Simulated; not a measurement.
**FeNi (Tetrataenite): exchange against strain, a fit and a prediction**

One exchange coupling of FeNi (Tetrataenite) was computed for several values of isotropic strain. Fit a simple law to all rows but one, and predict the row left out.

Calculated with an electronic-structure code; LDA; plane-wave spin-polarised DFT, collinear, default PAW files, exchange couplings from one run's states.

In doubt: couplings from runs with rigid moments are approximate, which bears on exchange couplings and what follows from them.

## Step 1: The structure

The structure is tetragonal, space group P4/mmm (No. 123). The conventional cell has a = 2.533 Å, b = 2.533 Å, c = 3.582 Å, α = 90.00°, β = 90.00°, γ = 90.00°. Fe has 8 Ni at 2.53 Å and 4 Fe at 2.53 Å nearest. Nearest to Ni lie 8 Fe at 2.53 Å and 4 Ni at 2.53 Å. Farther neighbours are not listed.

## Step 2: The reference run

File input.yaml:

```yaml
crystal:
  lattice:
    - [2.533, 0.0, 0.0]
    - [0.0, 2.533, 0.0]
    - [0.0, 0.0, 3.582]
  atoms:
    - { symbol: Fe, position: [0.0, 0.0, 0.0], spin: 2.6 }
    - { symbol: Ni, position: [0.5, 0.5, 0.5], spin: 0.7 }
magnetization:
  spin_polarized: true
kpoints:
  mp_grid: { grid: [16, 16, 12] }
  band_path:
    path:
      - [0.0, 0.0, 0.0]
      - [0.0, 0.5, 0.0]
      - [0.5, 0.5, 0.0]
      - [0.0, 0.0, 0.0]
      - [0.0, 0.0, 0.5]
      - [0.0, 0.5, 0.5]
      - [0.5, 0.5, 0.5]
    npoints: 11
hamiltonian:
  xc: lda
scf:
  occupations: { method: fermi_dirac, width: 0.1 }
  lower_state_search: "off"
output:
  write_bands: true
  eigenstates:
    nscf_kmesh: { grid: [16, 16, 12] }
    top_band: c34
    exchange_couplings: { magnetic: [{ species: Fe }, { species: Ni }], moments: rigid }
checkpoint:
  read: ground.run
```

The run is started by

```bash
$ dft run input.yaml --threads 4 --pin off --max-ram 8192MiB --backend cpu --events-out ev --progress --plain --runs-dir out
```

Numbers of over 12 decimals in the logs are rounded to 6 here.

What it wrote:

```text
[...]
k-point 0 ↑: bands = [... 13 lower, 14.9056, 15.9097, 16.0155, 16.7711, 16.9771, 16.9771, 19.6269, 26.4244, ... 2 higher]
  k-point 1 ↑: bands = [... 13 lower, 14.9072, 15.8781, 16.0279, 16.7578, 16.9280, 16.9280, 19.1741, 27.0195, ... 2 higher]
  k-point 2 ↑: bands = [... 13 lower, 14.9870, 15.7870, 16.0644, 16.7189, 16.7880, 16.7880, 18.1527, 28.4747, ... 2 higher]
  k-point 314 ↓: bands = [... 13 lower, 15.8528, 16.5668, 17.6201, 18.4311, 19.7741, 25.5523, 25.5523, 25.6489, ... 2 higher]
[key lines of the parts left out:]
SCF converged after 2 iterations
Magnetization: 3.2115 μB (18.6057 up, 15.3943 down)
Free energy (F): -10193.265656 eV
Fermi energy:    17.360188 eV
```

It took 48 s on 4 threads of Arm Neoverse V1, shared host; peak memory 0.69 GiB.

The state is ferromagnetic, the couplings are taken by the formula for rigid moments, and E = −Σ J_ij e_i·e_j over ordered pairs of unit vectors. The series follows the Fe–Fe pairs at 2.53 Å that are the strongest in this run. The other runs scale the cell and the atoms with it by 1 + ε, without relaxing, and converge the same order anew.

## Step 3: The series

| strain ε (%) | J (meV) | mean-field temperature (K) | largest moment (μB) | cheapest rotation on the mesh | gap |
| --- | --- | --- | --- | --- | --- |
| -4 | 7.198 | 776 | 2.29 | not negative | none |
| -2 | 9.176 | 851 | 2.45 | not negative | none |
| 0 | 11.96 | 927 | 2.59 | not negative | none |
| +2 | ? | ? | ? | ? | ? |
| +4 | 13.35 | 968 | 2.78 | not negative | none |

The cheapest rotation is the lowest energy of a small turn of the moments; a negative one marks a state that is not the lowest by its couplings. Wanted: J at strain ε = +2 %.

## Step 4: The fit

J is a net of several terms, and no law is assured; as a first guess try a power of the distance, |J| ∝ d^(−n), a straight line of ln|J| against ln(1 + ε): ln|J| = a + b ln(1 + ε), with n = −b.

| x = ln(1 + ε) | y = ln\|J\| | x − x̄ | y − ȳ | fit |
| --- | --- | --- | --- | --- |
| -0.04082 | 1.974 | -0.0354 | -0.342 | 2.045 |
| -0.02020 | 2.217 | -0.0148 | -0.0993 | 2.203 |
| 0 | 2.482 | 0.00545 | 0.166 | 2.358 |
| 0.03922 | 2.592 | 0.0447 | 0.276 | 2.658 |

With x̄ = -0.005451 and ȳ = 2.316, least squares gives b = Σ(x − x̄)(y − ȳ)/Σ(x − x̄)² = 7.665 and a = ȳ − b x̄ = 2.358. At x = 0.01980 the line gives y = 2.509, so J = 12.3 meV.

## Step 5: What came out

```
J predicted by the fit                     : 12.3 meV
J of the withheld run                      : 13.1 meV
mean-field temperature of the withheld run : 965 K
largest moment of the withheld run         : 2.69 μB
its cheapest rotation and gap              : not negative, none
```

In words: The fit predicts 12.3 meV, and the withheld run gave 13.1 meV: a miss of 6.1 %. The line holds the rows used within 12 % of J, so the simple law is only rough over this range. No exponent is read from so poor a fit. At -4 another pair is stronger than the one followed. At constrained moments the reference run gives 9.43 meV for these pairs.

Caveats: Computed site moments are counted inside spheres whose size follows the cell. Couplings at rigid moments can miss size and sign. Atoms were strained with the cell and not relaxed. Temperatures are mean-field values for classical spins, which lie above the model's own transition. The cell is a database entry; whether it is the phase that this substance takes at low temperature was not checked, so the results belong to this structure alone. The program's own search for lower states was off in the run that this rests on.

[Logs and program files are shortened in this print: banners, set-up blocks, solver, clock and traceback lines can be left out without a mark of their own.]

[Logs are printed without paths, hosts, clocks, repeated set-up lines and the standing remarks that a program may print on its own settings, such as how far it seeks lower states.]

[Hosts, paths, dates, database ids (printed as entryN), source tags and the programs' standing remarks are cut or masked in the printed files.]

[Where a cell is said to come from a database of computed structures, the database is the Materials Project.]
